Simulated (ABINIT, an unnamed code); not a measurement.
# LiH (Fm-3m): G0W0 on several meshes in ABINIT, part 2 of 2

Aim: the GW shift of LiH (Fm-3m) against the k mesh.

ABINIT 10.8.3.22 (patched build); PBE and many-body steps on it, plane waves. Known limits of the many-body steps: not at the basis limit; coarse k mesh.

So far. Step 4 (6×6×6): The gap on the mesh goes from 3.02 eV to 4.85 eV, a correction of +1.83 eV. Step 5 (Empty states on the mesh, 4×4×4 mesh, 50 bands): On this mesh the gap is 3.022 eV.

The database entry behind the starting cell differs from later determinations by our own check (the deuteride, about 0.2 % short), so it need not match the best structure at ambient conditions.

### 7. 4×4×4

This step: G0W0 on PBE, plane waves, norm-conserving pseudopotentials.

File run.abi:

```
acell 3*1.0 Angstrom
rprim 
  0.000000000000 2.036750000000 2.036750000000
  2.036750000000 -0.000000000000 2.036750000000
  2.036750000000 2.036750000000 -0.000000000000
ntypat 2
znucl 3 1
natom 2
typat 1 2
xred 
  0.000000000000 0.000000000000 0.000000000000
  0.500000000000 0.500000000000 0.500000000000
pp_dirpath "pseudos"
pseudos "Li.upf, H.upf"
ecut 33
ngkpt 4 4 4
nshiftk 1
shiftk 0 0 0
kptopt 1
chksymbreak 0
istwfk *1
occopt 1
irdwfk 1
optdriver 4
nband 46
gwcalctyp 0
ecutsigx 33
symsigma 1
nkptgw 2
kptgw 
  0.5000000000 0.5000000000 0.0000000000
  0.0000000000 0.0000000000 0.0000000000
bdgw 
  1 5
  1 6
ecuteps 5.2
irdscr 1
ppmodel 1
indata_prefix "in"
outdata_prefix "out"
tmpdata_prefix "tmp"
```

Run with:

```console
> abinit run.abi > log
```

Numbers of over 12 decimals in the logs are rounded to 6 here.

What it wrote:

```text
.Version 10.8.3.22 of ABINIT. v10.8.2 released Aug 2026.

 Symmetries : space group Fm -3 m (#225); Bravais cF (face-center cubic)
[... echo of the input left out ...]
== DATASET  1 ==================================================================
-   mpi_nproc: 1, omp_nthreads: -1 (-1 if OMP is not activated)

--- !DatasetInfo
iteration_state: {dtset: 1, }
dimensions: {natom: 2, nkpt: 8, mband: 46, nsppol: 1, nspinor: 1, nspden: 1, mpw: 1056, }
cutoff_energies: {ecut:  33.0, pawecutdg:  -1.0, }
electrons: {nelect:   4.00000000E+00, charge:   0.00000000E+00, occopt:   1.00000000E+00, tsmear:   1.00000000E-02, }

 SIGMA: Calculation of the GW corrections

 Based on a program developped by R.W. Godby, V. Olevano, G. Onida, and L. Reining.
 Incorporated in ABINIT by V. Olevano, G.-M. Rignanese, and M. Torrent.
.Using double precision arithmetic ; gwpc =  8

[... cell and pseudopotentials left out ...]
--------------------------------------------------------------------------------

 ==== K-mesh for the wavefunctions ====
 Number of points in the irreducible wedge :     8
[... list of points left out ...]
 Together with 48 symmetry operations and time-reversal symmetry
 yields    64 points in the full Brillouin Zone.

 ==== Q-mesh for screening function ====
 Number of points in the irreducible wedge :     8
[... list of points left out ...]
 Together with 48 symmetry operations and time-reversal symmetry
 yields    64 points in the full Brillouin Zone.

 vcoul_init : cutoff-mode = AUXILIARY_FUNCTION
 q-points for optical limit:   1
     1)      0.000010    0.000020    0.000030
 setmesh: FFT mesh size selected  =    30x   30x   30
          total number of points  =        27000

 Number of electrons calculated from density =    4.0000; Expected =    4.0000
[...]
number of omega for Sigma on real axis              0
 max omega for Sigma on real axis  [eV]           0.00
 zcut for avoiding poles [eV]                     0.10

 EPSILON^-1 parameters (SCR file):
 dimension of the eps^-1 matrix on file             59
 dimension of the eps^-1 matrix used                59
 number of plane-waves for wavefunctions          1037
 number of bands                                    46
 number of q-points in IBZ                           8
 number of frequencies                               2
 number of real frequencies                          1
 number of imag frequencies                          1

 matrix elements of self-energy operator (all in [eV])

 Perturbative Calculation

--- !SelfEnergy_ee
iteration_state: {dtset: 1, }
kpoint     : [   0.500,    0.500,    0.000, ]
spin       : 1
KS_gap     :    3.022
QP_gap     :    4.724
Delta_QP_KS:    1.702
data: !SigmaeeData |
     Band     E0 <VxcDFT>   SigX SigC(E0)      Z dSigC/dE  Sig(E)    E-E0       E
        1 -44.599 -25.707 -39.651   5.263   0.781  -0.281 -32.486  -6.779 -51.377
        2  -0.348 -11.317 -14.730   1.859   0.765  -0.307 -12.506  -1.188  -1.536
        3   2.674  -7.636  -3.479  -3.517   0.802  -0.247  -7.123   0.513   3.187
[...]
--- !SelfEnergy_ee
iteration_state: {dtset: 1, }
kpoint     : [   0.000,    0.000,    0.000, ]
spin       : 1
KS_gap     :   20.729
QP_gap     :   22.860
Delta_QP_KS:    2.131
data: !SigmaeeData |
     Band     E0 <VxcDFT>   SigX SigC(E0)      Z dSigC/dE  Sig(E)    E-E0       E
[...]
5  17.057  -8.959  -2.433  -5.322   0.747  -0.339  -8.059   0.900  17.957
        6  17.057  -8.959  -2.433  -5.322   0.747  -0.339  -8.059   0.900  17.957

== END DATASET(S) ==============================================================
================================================================================

 -outvars: echo values of variables after computation  --------
           etotal      0.0000000000E+00
            nband          46
             nkpt           8
          spgroup         225
 [... the other variables as echoed above ...]

 Calculation completed.
```

Numbers from this step:

```
G0W0 gap on the points computed              : 4.723 eV
starting gap on the mesh                     : 3.022 eV
k of the valence top                         : 0.5, 0.5, 0
k of the conduction bottom                   : 0.5, 0.5, 0
Z at the valence top                         : 0.765
Z at the conduction bottom                   : 0.802
least direct G0W0 gap on the computed points : 4.723 eV
```

Against G0W0 in ABINIT (6×6×6 mesh, 46 bands, screening to 141.5 eV, Godby-Needs plasmon pole), the gap moves by −0.126 eV.

### 8. Empty states on the mesh, 8×8×8 mesh, 50 bands

This step: DFT, PBE, plane waves, norm-conserving pseudopotentials.

Edit run.abi of step 7 so:

```diff
@@ -15,3 +15,3 @@
 ecut 33
-ngkpt 4 4 4
+ngkpt 8 8 8
 nshiftk 1
@@ -20,20 +20,10 @@
 chksymbreak 0
+iscf -2
+irdden 1
 istwfk *1
-occopt 1
-irdwfk 1
-optdriver 4
-nband 46
-gwcalctyp 0
-ecutsigx 33
-symsigma 1
-nkptgw 2
-kptgw 
-  0.5000000000 0.5000000000 0.0000000000
-  0.0000000000 0.0000000000 0.0000000000
-bdgw 
-  1 5
-  1 6
-ecuteps 5.2
-irdscr 1
-ppmodel 1
+nband 50
+nbdbuf 4
+tolwfr 1e-09
+nstep 60
+prtvol 0
 indata_prefix "in"
```

Run with:

```console
> abinit run.abi > log
```

What it wrote:

```text
.Version 10.8.3.22 of ABINIT. v10.8.2 released Aug 2026.

 Symmetries : space group Fm -3 m (#225); Bravais cF (face-center cubic)
[... echo of the input left out ...]
== DATASET  1 ==================================================================
-   mpi_nproc: 1, omp_nthreads: -1 (-1 if OMP is not activated)

--- !DatasetInfo
iteration_state: {dtset: 1, }
dimensions: {natom: 2, nkpt: 29, mband: 50, nsppol: 1, nspinor: 1, nspden: 1, mpw: 1056, }
cutoff_energies: {ecut:  33.0, pawecutdg:  -1.0, }
[...]
3.23844    3.34822    3.34822    3.34822    3.40550    3.40550    3.40550    3.42833
   3.42833    3.42833    3.44462    3.44462    3.44462    3.46365    3.49435    3.49435
   3.49896    3.50257
 prteigrs : prtvol=0 or 1, do not print more k-points.

== END DATASET(S) ==============================================================
================================================================================

 -outvars: echo values of variables after computation  --------
            nband          50
             nkpt          29
          spgroup         225
 [... the other variables as echoed above ...]

 Calculation completed.
```

Numbers from this step:

* gap: 3.022 eV
* k of the valence top: 0.5, 0.5, 0
* k of the conduction bottom: 0.5, 0.5, 0
* least direct gap: 3.022 eV
* k points computed: 29
* lowest point of the top converged band, above the valence top: 94.5988 eV

On this mesh the gap is 3.022 eV.

### 9. Screening, 8×8×8 mesh, 46 bands, screening to 141.5 eV

This step: RPA screening on PBE, plane waves, norm-conserving pseudopotentials.

Edit run.abi of step 8 so:

```diff
@@ -20,10 +20,11 @@
 chksymbreak 0
-iscf -2
-irdden 1
 istwfk *1
-nband 50
-nbdbuf 4
-tolwfr 1e-09
-nstep 60
-prtvol 0
+occopt 1
+irdwfk 1
+optdriver 3
+nband 46
+ecuteps 5.2
+inclvkb 2
+awtr 1
+symchi 1
 indata_prefix "in"
```

Run with:

```console
> abinit run.abi > log
```

What it wrote:

```text
.Version 10.8.3.22 of ABINIT. v10.8.2 released Aug 2026.

 Symmetries : space group Fm -3 m (#225); Bravais cF (face-center cubic)
[... echo of the input left out ...]
== DATASET  1 ==================================================================
-   mpi_nproc: 1, omp_nthreads: -1 (-1 if OMP is not activated)

--- !DatasetInfo
iteration_state: {dtset: 1, }
dimensions: {natom: 2, nkpt: 29, mband: 46, nsppol: 1, nspinor: 1, nspden: 1, mpw: 1056, }
cutoff_energies: {ecut:  33.0, pawecutdg:  -1.0, }
[...]
--------------------------------------------------------------------------------
[... chi0 elements left out ...]
 For q-point:  0.000010 0.000020 0.000030
  dielectric constant =   4.0104
  dielectric constant without local fields =   4.4038

  Average fulfillment of the sum rule on Im[epsilon] for q-point    1 :     80.69  [%]
[... wings left out ...]
  q-point number  2        q = ( 0.125000, 0.000000, 0.000000) [r.l.u.]
--------------------------------------------------------------------------------
[... chi0 elements left out ...]
  Average fulfillment of the sum rule on Im[epsilon] for q-point    2 :     92.56  [%]

 [... 27 further q-points ...]
```

Numbers from this step:

* ε∞ with local fields, on this mesh, along the program's q direction: 4.010
* the same without local fields: 4.404
* plasma frequency: 18.07 eV
* plane waves in the screening matrix: 59

### 10. 8×8×8

This step: G0W0 on PBE, plane waves, norm-conserving pseudopotentials.

Edit run.abi of step 9 so:

```diff
@@ -23,8 +23,17 @@
 irdwfk 1
-optdriver 3
+optdriver 4
 nband 46
+gwcalctyp 0
+ecutsigx 33
+symsigma 1
+nkptgw 2
+kptgw 
+  0.5000000000 0.5000000000 0.0000000000
+  0.0000000000 0.0000000000 0.0000000000
+bdgw 
+  1 5
+  1 6
 ecuteps 5.2
-inclvkb 2
-awtr 1
-symchi 1
+irdscr 1
+ppmodel 1
 indata_prefix "in"
```

Run with:

```console
> abinit run.abi > log
```

What it wrote:

```text
.Version 10.8.3.22 of ABINIT. v10.8.2 released Aug 2026.

 Symmetries : space group Fm -3 m (#225); Bravais cF (face-center cubic)
[... echo of the input left out ...]
== DATASET  1 ==================================================================
-   mpi_nproc: 1, omp_nthreads: -1 (-1 if OMP is not activated)

--- !DatasetInfo
iteration_state: {dtset: 1, }
dimensions: {natom: 2, nkpt: 29, mband: 46, nsppol: 1, nspinor: 1, nspden: 1, mpw: 1056, }
cutoff_energies: {ecut:  33.0, pawecutdg:  -1.0, }
[...]
Band     E0 <VxcDFT>   SigX SigC(E0)      Z dSigC/dE  Sig(E)    E-E0       E
[...]
5  17.057  -8.964  -2.438  -5.343   0.721  -0.387  -8.111   0.853  17.909
        6  17.057  -8.964  -2.438  -5.343   0.721  -0.387  -8.111   0.853  17.909

== END DATASET(S) ==============================================================
================================================================================

 -outvars: echo values of variables after computation  --------
           etotal      0.0000000000E+00
            nband          46
             nkpt          29
          spgroup         225
 [... the other variables as echoed above ...]

 Calculation completed.
```

This step gave:

* G0W0 gap on the points computed: 4.861 eV
* starting gap on the mesh: 3.022 eV
* k of the valence top: 0.5, 0.5, 0
* k of the conduction bottom: 0.5, 0.5, 0
* least direct G0W0 gap on the computed points: 4.861 eV

Against G0W0 in ABINIT (6×6×6 mesh, 46 bands, screening to 141.5 eV, Godby-Needs plasmon pole), the gap moves by +0.012 eV.

### 11. The runs together

| run | mesh | bands | screening cutoff (eV) | DFT gap (eV) | gap on the mesh (eV) | direct (eV) | ε∞ used |
| --- | --- | --- | --- | --- | --- | --- | --- |
| 6×6×6 | 6×6×6 | 46 | 141.5 | 3.022 | 4.849 | 4.849 | 4.18 |
| 4×4×4 | 4×4×4 | 46 | 141.5 | 3.022 | 4.723 | 4.723 | 5.10 |
| 8×8×8 | 8×8×8 | 46 | 141.5 | 3.022 | 4.861 | 4.861 | 4.01 |

### 12. Results

| Quantity | Value |
| --- | --- |
| 6×6×6 | 4.849 eV |
| 4×4×4 | 4.723 eV |
| 8×8×8 | 4.861 eV |
| known limits | not at the basis limit; coarse k mesh |

**Reading.** 4×4×4: −0.126 eV against 6×6×6. 8×8×8: +0.012 eV against 6×6×6. Bands and cutoff are finite, so the gap is not at the basis limit. The miss can reach some tenths of an eV and take either sign; the mesh is an error of its own. In the G0W0 runs levels were corrected at 2 k points alone, so a gap called «on the mesh» is the least over those, and an edge elsewhere would be missed.

[Paths, hosts, dates, memory and timing lines, banners, echoed tables and standing remarks are left out of the program output.]

[Logs are printed without paths, hosts, clocks, repeated set-up lines and the standing remarks that a program may print on its own settings, such as how far it seeks lower states.]

[Runs of the session that timed out or met a known fault of the program may be left out.]

[Hosts, paths, dates, database ids (printed as entryN), source tags and the programs' standing remarks are cut or masked in the printed files.]

[G0W0 gaps are taken among the corrected bands and points alone; a level outside them can change the order at an edge.]

[Where the unnamed code stands beside ABINIT at settings called matched, ABINIT's density can come from a denser mesh and the files from another edition; pairs whose starting gaps differed by over 0.03 eV were left out, so agreement reads better than it is.]
